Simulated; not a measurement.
# Decaying states in the gap of NaYF4, part 2 of 3

Aim: the decay constants that govern tunnelling through NaYF4.

PBE DFT, plane waves, PAW files (the session's first sound run).

So far, gap on the k-mesh (eV): step 2 (band edges) 7.12.

## (5) Complex bands, plane (100), k-mesh 6×4×6

Level of this step: PBE DFT, plane waves, PAW files; complex bands by layer matching along the plane's normal.

The same for the (100) plane, at (0, 0), (-0.5, 0) and (0.5, 0) (two of them one point), to see how the decay depends on direction.

input.yaml

```yaml
crystal:
  lattice:
    - [3.78100265, 0.0, 0.0]
    - [0.0, 5.42658271, 0.0]
    - [0.0, 0.0, 3.78100265]
  atoms:
    - { symbol: Na, position: [0.0, 0.0, 0.0] }
    - { symbol: "Y", position: [0.5, 0.5, 0.5] }
    - { symbol: F, position: [0.0, 0.26612549, 0.5] }
    - { symbol: F, position: [0.5, 0.73387451, 0.0] }
    - { symbol: F, position: [0.0, 0.73387451, 0.5] }
    - { symbol: F, position: [0.5, 0.26612549, 0.0] }
kpoints:
  mp_grid: { grid: [6, 4, 6] }
scf:
  occupations: { method: fixed }
hamiltonian:
  xc: pbe
output:
  eigenvalues: true
  transmission:
    leads: [[0, 0]]
    kpoints: [[0.0, 0.0], [-0.5, 0.0], [0.5, 0.0]]
    e_range: [-1.0, 8.12]
    de: 0.18
```

Command:

```bash
$ dft run input.yaml --threads 2 --pin off --max-ram 4096MiB --backend cpu --events-out ev --progress --plain --runs-dir out
```

Numbers of over 12 decimals in the logs are rounded to 6 here.

Output:

```text
[...]
Crystal: 6 atoms, lattice volume = 77.578 Å³
Basis set: ecut = 420 eV, 1491 PW (Γ)
Bands: 30, of which v1, the nominal top of the filled ones, is band 24 counted from 1 (23 counted from 0)
Symmetry: 16 space group operations
[...]
k-points: 30 of 144
[...]
SCF iter   1: F=—  HF=-8579.509180 eV  |F-HF|=—  |Δ(HF+E_count)|=         —  Δρ=7.52e-4  dr2=2.42e-4  ethr=1.77e-3  ⟨swp⟩=4.1  Hψ=3382  notcnv=0  defer=99
[...]
SCF iter   6: F=-8579.509841 eV  HF=-8579.509841 eV  |F-HF|=1.04e-8  |Δ(HF+E_count)|=   2.02e-7  Δρ=3.65e-6  dr2=6.40e-9  ethr=2.08e-10  ⟨swp⟩=7.9  Hψ=2860  notcnv=0
SCF 1 converged in 6 iterations: F = -8579.509841 eV  dr2 = 6.40e-9
[...]
transmission: 6 of 18 steps passed
transmission: 12 of 18 steps passed
transmission: 18 of 18 steps passed
SCF converged after 6 iterations
Free energy (F): -8579.509841 eV
[...]
Internal energy: -8579.509841 eV  (E = F + TS)
E sigma→0 (E₀):  -8579.509841 eV
Fermi energy:    3.479574 eV
[...]
--- Band table (eV; the first three rows and the last of 30) ---
  k-point 0: bands = [... 20 lower, 2.8821, 2.9498, 2.9498, 3.1962, 10.6012, 10.7477, 11.4746, 13.5267, ... 2 higher]
  k-point 1: bands = [... 20 lower, 2.7860, 2.8327, 2.9675, 3.1523, 10.8332, 11.0940, 11.4872, 13.5056, ... 2 higher]
  k-point 2: bands = [... 20 lower, 2.5624, 2.5833, 2.9344, 3.0735, 10.8992, 11.5082, 12.1829, 13.2961, ... 2 higher]
  k-point 29: bands = [... 20 lower, 2.1855, 2.7652, 3.3124, 3.4157, 10.8324, 11.6564, 12.4190, 12.4190, ... 2 higher]
--- Transmission ---
  basis      : 179 plane waves across, 6 finite elements along
  points     : 3, as listed
[...]
crystal 0  : Na1F4Y1, at the sites [0, 0], period 3.7810 Å: whole cells are its period
[...]
channels       : 0.000000e0 a spin
[...]
slowest decay  : 0.5394 /Å at (0.0000, 0.0000)
```

Wall time 65 s (2 threads of Intel Xeon Platinum 8488C (Sapphire Rapids), shared host); peak memory 0.57 GiB.

This step gave:

```yaml
decay_constant_at_the_filling_level_zone_centre: 0.5394 Å⁻¹
decay_constant_at_the_filling_level_slowest_listed_point: 0.5394 Å⁻¹
```

K parallel (0, 0); values up to 1.5 1/Å, a degenerate pair printed once or twice; energies at which all values exceed this have no row. The Im kz of the slowest decaying states by energy, zero at the highest filled level on the SCF mesh:

| energy (eV) | decay 1 (Å⁻¹) | decay 2 (Å⁻¹) | decay 3 (Å⁻¹) | decay 4 (Å⁻¹) |
| --- | --- | --- | --- | --- |
| -1.00 | 0.527 | 0.619 | 0.781 | 0.845 |
| -0.64 | 0.0782 | 0.530 | 0.651 | 0.808 |
| -0.28 | 0.0899 | 0.263 | 0.371 | 0.377 |
| 0.08 | 0.361 | 0.509 | 0.559 | 0.616 |
| 0.44 | 0.423 | 0.596 | 0.676 | 0.702 |
| 0.80 | 0.465 | 0.658 | 0.711 | 0.764 |
| 1.16 | 0.496 | 0.704 | 0.717 | 0.835 |
| 1.52 | 0.517 | 0.721 | 0.740 | 0.868 |
| 1.88 | 0.532 | 0.722 | 0.769 | 0.866 |
| 2.24 | 0.542 | 0.722 | 0.791 | 0.862 |
| 2.60 | 0.546 | 0.719 | 0.809 | 0.854 |
| 2.96 | 0.547 | 0.715 | 0.823 | 0.845 |
| 3.32 | 0.543 | 0.708 | 0.832 | 0.834 |
| 3.68 | 0.535 | 0.700 | 0.817 | 0.842 |
| 4.04 | 0.523 | 0.689 | 0.798 | 0.847 |
| 4.40 | 0.508 | 0.676 | 0.776 | 0.850 |
| 4.76 | 0.487 | 0.660 | 0.749 | 0.851 |
| 5.12 | 0.462 | 0.641 | 0.718 | 0.850 |
| 5.48 | 0.430 | 0.618 | 0.681 | 0.846 |
| 5.84 | 0.391 | 0.589 | 0.636 | 0.840 |
| 6.20 | 0.341 | 0.553 | 0.580 | 0.812 |
| 6.56 | 0.274 | 0.504 | 0.506 | 0.771 |
| 6.92 | 0.169 | 0.393 | 0.431 | 0.729 |
| 7.28 | 0.265 | 0.684 | 0.762 | 0.944 |
| 7.64 | 0.310 | 0.635 | 0.691 | 0.943 |
| 8.00 | 0.400 | 0.580 | 0.942 | 0.946 |

K parallel (-0.5, 0); values up to 1.5 1/Å, a degenerate pair printed once or twice; energies at which all values exceed this have no row. Im kz of the slowest decaying states against energy, zero at the highest filled level on the SCF mesh:

| energy (eV) | decay 1 (Å⁻¹) | decay 2 (Å⁻¹) | decay 3 (Å⁻¹) | decay 4 (Å⁻¹) |
| --- | --- | --- | --- | --- |
| -1.000 | 0.308 | 0.471 | 0.927 | 1.24 |
| -0.460 | 0.289 | 0.571 | 0.991 | 1.09 |
| 0.080 | 0.191 | 0.379 | 0.437 | 0.767 |
| 0.440 | 0.432 | 0.494 | 0.572 | 0.887 |
| 0.980 | 0.554 | 0.614 | 0.830 | 0.871 |
| 1.520 | 0.594 | 0.729 | 0.788 | 0.909 |
| 2.060 | 0.622 | 0.764 | 0.811 | 0.851 |
| 2.420 | 0.635 | 0.750 | 0.831 | 0.851 |
| 2.960 | 0.648 | 0.729 | 0.810 | 0.897 |
| 3.500 | 0.655 | 0.707 | 0.791 | 0.928 |
| 4.040 | 0.655 | 0.681 | 0.772 | 0.945 |
| 4.580 | 0.649 | 0.649 | 0.750 | 0.951 |
| 4.940 | 0.625 | 0.642 | 0.734 | 0.916 |
| 5.480 | 0.580 | 0.625 | 0.705 | 0.817 |
| 6.020 | 0.523 | 0.602 | 0.668 | 0.696 |
| 6.560 | 0.442 | 0.536 | 0.570 | 0.620 |
| 6.920 | 0.359 | 0.377 | 0.543 | 0.574 |
| 7.460 | 0.452 | 0.492 | 0.789 | 0.814 |
| 8.000 | 0.381 | 0.422 | 0.703 | 0.766 |

K parallel (0.5, 0); values up to 1.5 1/Å, a degenerate pair printed once or twice; energies at which all values exceed this have no row. Table of Im kz of the slowest decaying states by energy, zero at the highest filled level on the SCF mesh:

| energy (eV) | decay 1 (Å⁻¹) | decay 2 (Å⁻¹) | decay 3 (Å⁻¹) | decay 4 (Å⁻¹) |
| --- | --- | --- | --- | --- |
| -1.00 | 0.308 | 0.471 | 0.927 | 1.24 |
| -0.64 | 0.223 | 0.266 | 0.500 | 0.975 |
| -0.28 | 0.351 | 0.432 | 0.637 | 1.00 |
| 0.08 | 0.191 | 0.379 | 0.437 | 0.767 |
| 0.44 | 0.432 | 0.494 | 0.572 | 0.887 |
| 0.80 | 0.537 | 0.563 | 0.768 | 0.854 |
| 1.16 | 0.569 | 0.657 | 0.812 | 0.894 |
| 1.52 | 0.594 | 0.729 | 0.788 | 0.909 |
| 1.88 | 0.614 | 0.771 | 0.786 | 0.864 |
| 2.24 | 0.629 | 0.757 | 0.832 | 0.840 |
| 2.60 | 0.640 | 0.743 | 0.823 | 0.869 |
| 2.96 | 0.648 | 0.729 | 0.810 | 0.897 |
| 3.32 | 0.653 | 0.715 | 0.797 | 0.919 |
| 3.68 | 0.656 | 0.699 | 0.785 | 0.935 |
| 4.04 | 0.655 | 0.681 | 0.772 | 0.945 |
| 4.40 | 0.652 | 0.660 | 0.758 | 0.950 |
| 4.76 | 0.637 | 0.646 | 0.742 | 0.945 |
| 5.12 | 0.611 | 0.637 | 0.725 | 0.885 |
| 5.48 | 0.580 | 0.625 | 0.705 | 0.817 |
| 5.84 | 0.544 | 0.610 | 0.682 | 0.740 |
| 6.20 | 0.500 | 0.592 | 0.649 | 0.654 |
| 6.56 | 0.442 | 0.536 | 0.570 | 0.620 |
| 6.92 | 0.359 | 0.377 | 0.543 | 0.574 |
| 7.28 | 0.190 | 0.506 | 0.510 | 0.812 |
| 7.64 | 0.344 | 0.471 | 0.764 | 0.798 |
| 8.00 | 0.381 | 0.422 | 0.703 | 0.766 |

At the listed wavevectors the last open channel is at -0.10 eV and the next at +7.28 eV on the grid. At +3.50 eV, the grid energy nearest the filling level (the middle of the gap on the SCF mesh), the slowest state at the listed wavevectors decays with κ = 0.539 Å⁻¹, its amplitude falling by e over 1.9 Å; the first such run, plane (001), gave 0.526 Å⁻¹.

## (6) Band edges at another level, cutoff 500 eV

This step: r2SCAN DFT, plane waves, PAW files.

The edges again with r2SCAN, at the same atoms. Against that run the cutoff is 500 eV against 420.

input.yaml

```yaml
crystal:
  lattice:
    - [3.78100265, 0.0, 0.0]
    - [0.0, 3.78100265, 0.0]
    - [0.0, 0.0, 5.42658271]
  atoms:
    - { symbol: Na, position: [0.0, 0.0, 0.0] }
    - { symbol: "Y", position: [0.5, 0.5, 0.5] }
    - { symbol: F, position: [0.5, 0.0, 0.73387451] }
    - { symbol: F, position: [0.0, 0.5, 0.26612549] }
    - { symbol: F, position: [0.5, 0.0, 0.26612549] }
    - { symbol: F, position: [0.0, 0.5, 0.73387451] }
kpoints:
  mp_grid: { grid: [6, 6, 4] }
  band_path: { path: [VBM, CBM], npoints: 30 }
scf:
  occupations: { method: fixed }
hamiltonian:
  xc: r2scan
output:
  eigenvalues: true
```

Output:

```text
[...]
Crystal: 6 atoms, lattice volume = 77.578 Å³
Basis set: ecut = 500 eV, 1939 PW (Γ), exchange–correlation on 120×120×160 points (64 copies of the dense FFT grid, shifted against one another)
Bands: 30, of which v1, the nominal top of the filled ones, is band 24 counted from 1 (23 counted from 0)
Symmetry: 16 space group operations
[...]
k-points: 30 of 144
[...]
SCF iter   1: F=—  HF=-8599.636658 eV  |F-HF|=—  |Δ(HF+E_count)|=         —  Δρ=1.05e-2  dr2=8.28e-2  dr2_τ=1.50e-1  ethr=1.77e-3  ⟨swp⟩=4.2  Hψ=3182  notcnv=0  defer=93
[...]
SCF iter   7: F=-8599.732913 eV  HF=-8599.732913 eV  |F-HF|=1.19e-9  |Δ(HF+E_count)|=   9.50e-8  Δρ=3.40e-6  dr2=9.62e-9  dr2_τ=6.91e-10  ethr=2.08e-10  ⟨swp⟩=7.7  Hψ=2777  notcnv=0
SCF 1 converged in 7 iterations: F = -8599.732913 eV  dr2 = 9.62e-9
[...]
NSCF: frozen V_eff on 40 k-points
[...]
SCF converged after 7 iterations
Free energy (F): -8599.732913 eV
[...]
Internal energy: -8599.732913 eV  (E = F + TS)
E sigma→0 (E₀):  -8599.732913 eV
Fermi energy:    2.883801 eV
[...]
--- Band table (eV; the first three rows and the last of 30) ---
  k-point 0: bands = [... 20 lower, 2.2837, 2.3500, 2.3500, 2.6011, 10.6994, 10.8156, 11.6157, 13.7933, ... 2 higher]
  k-point 1: bands = [... 20 lower, 2.2990, 2.3382, 2.3417, 2.3417, 10.8930, 11.2734, 11.6211, 13.9130, ... 2 higher]
  k-point 2: bands = [... 20 lower, 2.3224, 2.3224, 2.3255, 2.3255, 11.0080, 11.6266, 12.6410, 12.6836, ... 2 higher]
  k-point 29: bands = [... 20 lower, 1.6111, 2.1711, 2.7108, 2.8213, 10.8476, 11.7800, 12.6782, 12.6782, ... 2 higher]
```

The job ended after 16 s (2 threads; peak memory 0.55 GiB; 18 s of CPU time).

This step gave:

```
free energy        : -8599.7329 eV
Fermi energy       : 2.884 eV
gap on the k-mesh  : 7.816 eV
gap on path        : 7.816 eV, by band count; negative where bands overlap
direct gap on path : 7.860 eV
```

The electronic bands at the labelled points (eV, zero at the Fermi level (highest filled level under fixed occupations); v1 is the highest filled band, c1 the lowest empty one):

| point | v4 | v3 | v2 | v1 | c1 | c2 |
| --- | --- | --- | --- | --- | --- | --- |
| VBM | -0.65 | -0.65 | -0.23 | 0.00 | 7.86 | 8.37 |
| halfway | -0.58 | -0.54 | -0.46 | -0.32 | 8.22 | 8.49 |
| CBM | -0.60 | -0.53 | -0.53 | -0.28 | 7.82 | 7.93 |

The searched edges give 7.82 eV, as on the mesh.

For the gap on the k-mesh, step 2 gave 7.12 eV; this run, with r2SCAN and cutoff 500 eV, gives 7.82 eV. In the generalised Kohn-Sham scheme the meta-GGA's τ-dependent potential widens gaps.

## (7) Complex bands at another level, cutoff 500 eV

This step: r2SCAN DFT, plane waves, PAW files; complex bands by layer matching along the plane's normal.

The complex bands at that level, over its own gap, at (0, 0) and (-0.5, -0.5).

input.yaml, as its differences from that of step 6:

```diff
@@ -14,3 +14,2 @@
   mp_grid: { grid: [6, 6, 4] }
-  band_path: { path: [VBM, CBM], npoints: 30 }
 scf:
@@ -21 +20,6 @@
   eigenvalues: true
+  transmission:
+    leads: [[0, 0]]
+    kpoints: [[0.0, 0.0], [-0.5, -0.5]]
+    e_range: [-1.0, 8.82]
+    de: 0.16
```

Output:

```text
[...]
Crystal: 6 atoms, lattice volume = 77.578 Å³
Basis set: ecut = 500 eV, 1939 PW (Γ), exchange–correlation on 120×120×160 points (64 copies of the dense FFT grid, shifted against one another)
Bands: 30, of which v1, the nominal top of the filled ones, is band 24 counted from 1 (23 counted from 0)
Symmetry: 16 space group operations
[...]
k-points: 30 of 144
[...]
SCF iter   1: F=—  HF=-8599.636658 eV  |F-HF|=—  |Δ(HF+E_count)|=         —  Δρ=1.05e-2  dr2=8.28e-2  dr2_τ=1.50e-1  ethr=1.77e-3  ⟨swp⟩=4.2  Hψ=3182  notcnv=0  defer=93
[...]
SCF iter   7: F=-8599.732913 eV  HF=-8599.732913 eV  |F-HF|=1.19e-9  |Δ(HF+E_count)|=   9.50e-8  Δρ=3.40e-6  dr2=9.62e-9  dr2_τ=6.91e-10  ethr=2.08e-10  ⟨swp⟩=7.7  Hψ=2777  notcnv=0
SCF 1 converged in 7 iterations: F = -8599.732913 eV  dr2 = 9.62e-9
[...]
transmission: 9 of 18 steps passed
transmission: 18 of 18 steps passed
SCF converged after 7 iterations
Free energy (F): -8599.732913 eV
[...]
Internal energy: -8599.732913 eV  (E = F + TS)
E sigma→0 (E₀):  -8599.732913 eV
Fermi energy:    2.883801 eV
[...]
--- Band table (eV; the first three rows and the last of 30) ---
  k-point 0: bands = [... 20 lower, 2.2837, 2.3500, 2.3500, 2.6011, 10.6994, 10.8156, 11.6157, 13.7933, ... 2 higher]
  k-point 1: bands = [... 20 lower, 2.2990, 2.3382, 2.3417, 2.3417, 10.8930, 11.2734, 11.6211, 13.9130, ... 2 higher]
  k-point 2: bands = [... 20 lower, 2.3224, 2.3224, 2.3255, 2.3255, 11.0080, 11.6266, 12.6410, 12.6836, ... 2 higher]
  k-point 29: bands = [... 20 lower, 1.6111, 2.1711, 2.7108, 2.8213, 10.8476, 11.7800, 12.6782, 12.6782, ... 2 higher]
--- Transmission ---
  basis      : 145 plane waves across, 9 finite elements along
  points     : 2, as listed
[...]
crystal 0  : F4Na1Y1, at the sites [0, 0], period 5.4266 Å: whole cells are its period
[...]
channels       : 0.000000e0 a spin
[...]
slowest decay  : 0.5502 /Å at (0.0000, 0.0000)
```

It took 22 s on 2 threads; peak memory 0.67 GiB; 26 s of CPU time.

This step gave:

```
level to which the leads are filled                       : 3.908 eV from the Fermi level
decay constant at the filling level, zone centre          : 0.5502 Å⁻¹
decay constant at the filling level, slowest listed point : 0.5502 Å⁻¹
```

K parallel (0, 0); values up to 1.5 1/Å, a degenerate pair printed once or twice; energies at which all values exceed this have no row. Table of Im kz of the slowest decaying states by energy, zero at the highest filled level on the SCF mesh:

| energy (eV) | decay 1 (Å⁻¹) | decay 2 (Å⁻¹) | decay 3 (Å⁻¹) | decay 4 (Å⁻¹) |
| --- | --- | --- | --- | --- |
| -1.00 | 0.133 | 0.794 | 0.810 | 1.29 |
| -0.68 | 0.483 | 0.672 | 1.27 | - |
| -0.20 | 0.151 | 0.261 | 0.724 | 0.904 |
| -0.04 | 0.250 | 0.302 | 0.781 | 0.991 |
| 0.12 | 0.314 | 0.335 | 0.824 | 1.05 |
| 0.60 | 0.408 | 0.436 | 0.911 | 1.18 |
| 0.92 | 0.444 | 0.491 | 0.951 | 1.18 |
| 1.40 | 0.484 | 0.553 | 0.997 | 1.15 |
| 1.72 | 0.505 | 0.585 | 1.02 | 1.13 |
| 2.20 | 0.528 | 0.624 | 1.05 | 1.09 |
| 2.52 | 0.538 | 0.645 | 1.07 | 1.07 |
| 2.84 | 0.546 | 0.663 | 1.05 | 1.08 |
| 3.32 | 0.552 | 0.685 | 1.01 | 1.10 |
| 3.64 | 0.553 | 0.697 | 0.985 | 1.11 |
| 4.12 | 0.548 | 0.711 | 0.945 | 1.12 |
| 4.44 | 0.541 | 0.718 | 0.916 | 1.12 |
| 4.92 | 0.525 | 0.725 | 0.870 | 1.13 |
| 5.24 | 0.510 | 0.728 | 0.836 | 1.13 |
| 5.56 | 0.491 | 0.729 | 0.801 | 1.13 |
| 6.04 | 0.453 | 0.728 | 0.741 | 1.13 |
| 6.36 | 0.421 | 0.696 | 0.726 | 1.13 |
| 6.84 | 0.357 | 0.614 | 0.719 | 1.13 |
| 7.16 | 0.300 | 0.542 | 0.712 | 1.12 |
| 7.64 | 0.163 | 0.369 | 0.698 | 1.11 |
| 7.96 | 0.686 | 1.09 | 1.10 | 1.14 |
| 8.44 | 0.358 | 0.664 | 0.884 | 1.08 |
| 8.76 | 0.387 | 0.450 | 0.645 | 1.07 |

K parallel (-0.5, -0.5); values up to 1.5 1/Å, a degenerate pair printed once or twice; energies at which all values exceed this have no row. Table of Im kz of the slowest decaying states by energy, zero at the highest filled level on the SCF mesh:

| energy (eV) | decay 1 (Å⁻¹) | decay 2 (Å⁻¹) | decay 3 (Å⁻¹) | decay 4 (Å⁻¹) |
| --- | --- | --- | --- | --- |
| -1.00 | 0.489 | 0.641 | 0.683 | 1.08 |
| -0.68 | 0.713 | 0.732 | 0.900 | - |
| -0.20 | 0.372 | 0.777 | 0.786 | 0.796 |
| -0.04 | 0.425 | 0.801 | 0.819 | 0.846 |
| 0.12 | 0.469 | 0.526 | 0.814 | 0.840 |
| 0.60 | 0.567 | 0.846 | 0.893 | 0.941 |
| 0.92 | 0.616 | 0.862 | 0.922 | 1.07 |
| 1.40 | 0.675 | 0.880 | 0.957 | 1.13 |
| 1.72 | 0.707 | 0.889 | 0.975 | 1.16 |
| 2.20 | 0.747 | 0.897 | 0.994 | 1.19 |
| 2.52 | 0.769 | 0.900 | 1.00 | 1.21 |
| 2.84 | 0.790 | 0.900 | 1.00 | 1.23 |
| 3.32 | 0.816 | 0.897 | 0.996 | 1.24 |
| 3.64 | 0.831 | 0.893 | 0.986 | 1.25 |
| 4.12 | 0.852 | 0.882 | 0.960 | 1.26 |
| 4.44 | 0.864 | 0.872 | 0.938 | 1.26 |
| 4.92 | 0.853 | 0.882 | 0.895 | 1.26 |
| 5.24 | 0.837 | 0.862 | 0.893 | 1.26 |
| 5.56 | 0.817 | 0.826 | 0.904 | 1.26 |
| 6.04 | 0.763 | 0.779 | 0.921 | 1.22 |
| 6.36 | 0.717 | 0.747 | 0.934 | 1.17 |
| 6.84 | 0.636 | 0.682 | 0.954 | 1.10 |
| 7.16 | 0.574 | 0.618 | 0.969 | 1.05 |
| 7.64 | 0.430 | 0.459 | 0.958 | 0.995 |
| 7.96 | 0.354 | 0.891 | 1.01 | 1.18 |
| 8.44 | 0.555 | 0.779 | 1.04 | 1.16 |
| 8.76 | 0.643 | 0.694 | 1.05 | 1.14 |

At the listed wavevectors the last open channel is at -0.04 eV and the next at +7.96 eV on the grid. At +3.96 eV, the grid energy nearest the filling level (the middle of the gap on the SCF mesh), the slowest state at the listed wavevectors decays with κ = 0.550 Å⁻¹, its amplitude falling by e over 1.8 Å; the first such run, plane (001), gave 0.526 Å⁻¹ over as many of its listed wavevectors.

(Part 2 of 3 ends here.)

[Logs are printed without paths, hosts, clocks, repeated set-up lines and the standing remarks that a program may print on its own settings, such as how far it seeks lower states.]

[Hosts, paths, dates, database ids (printed as entryN), source tags and the programs' standing remarks are cut or masked in the printed files.]
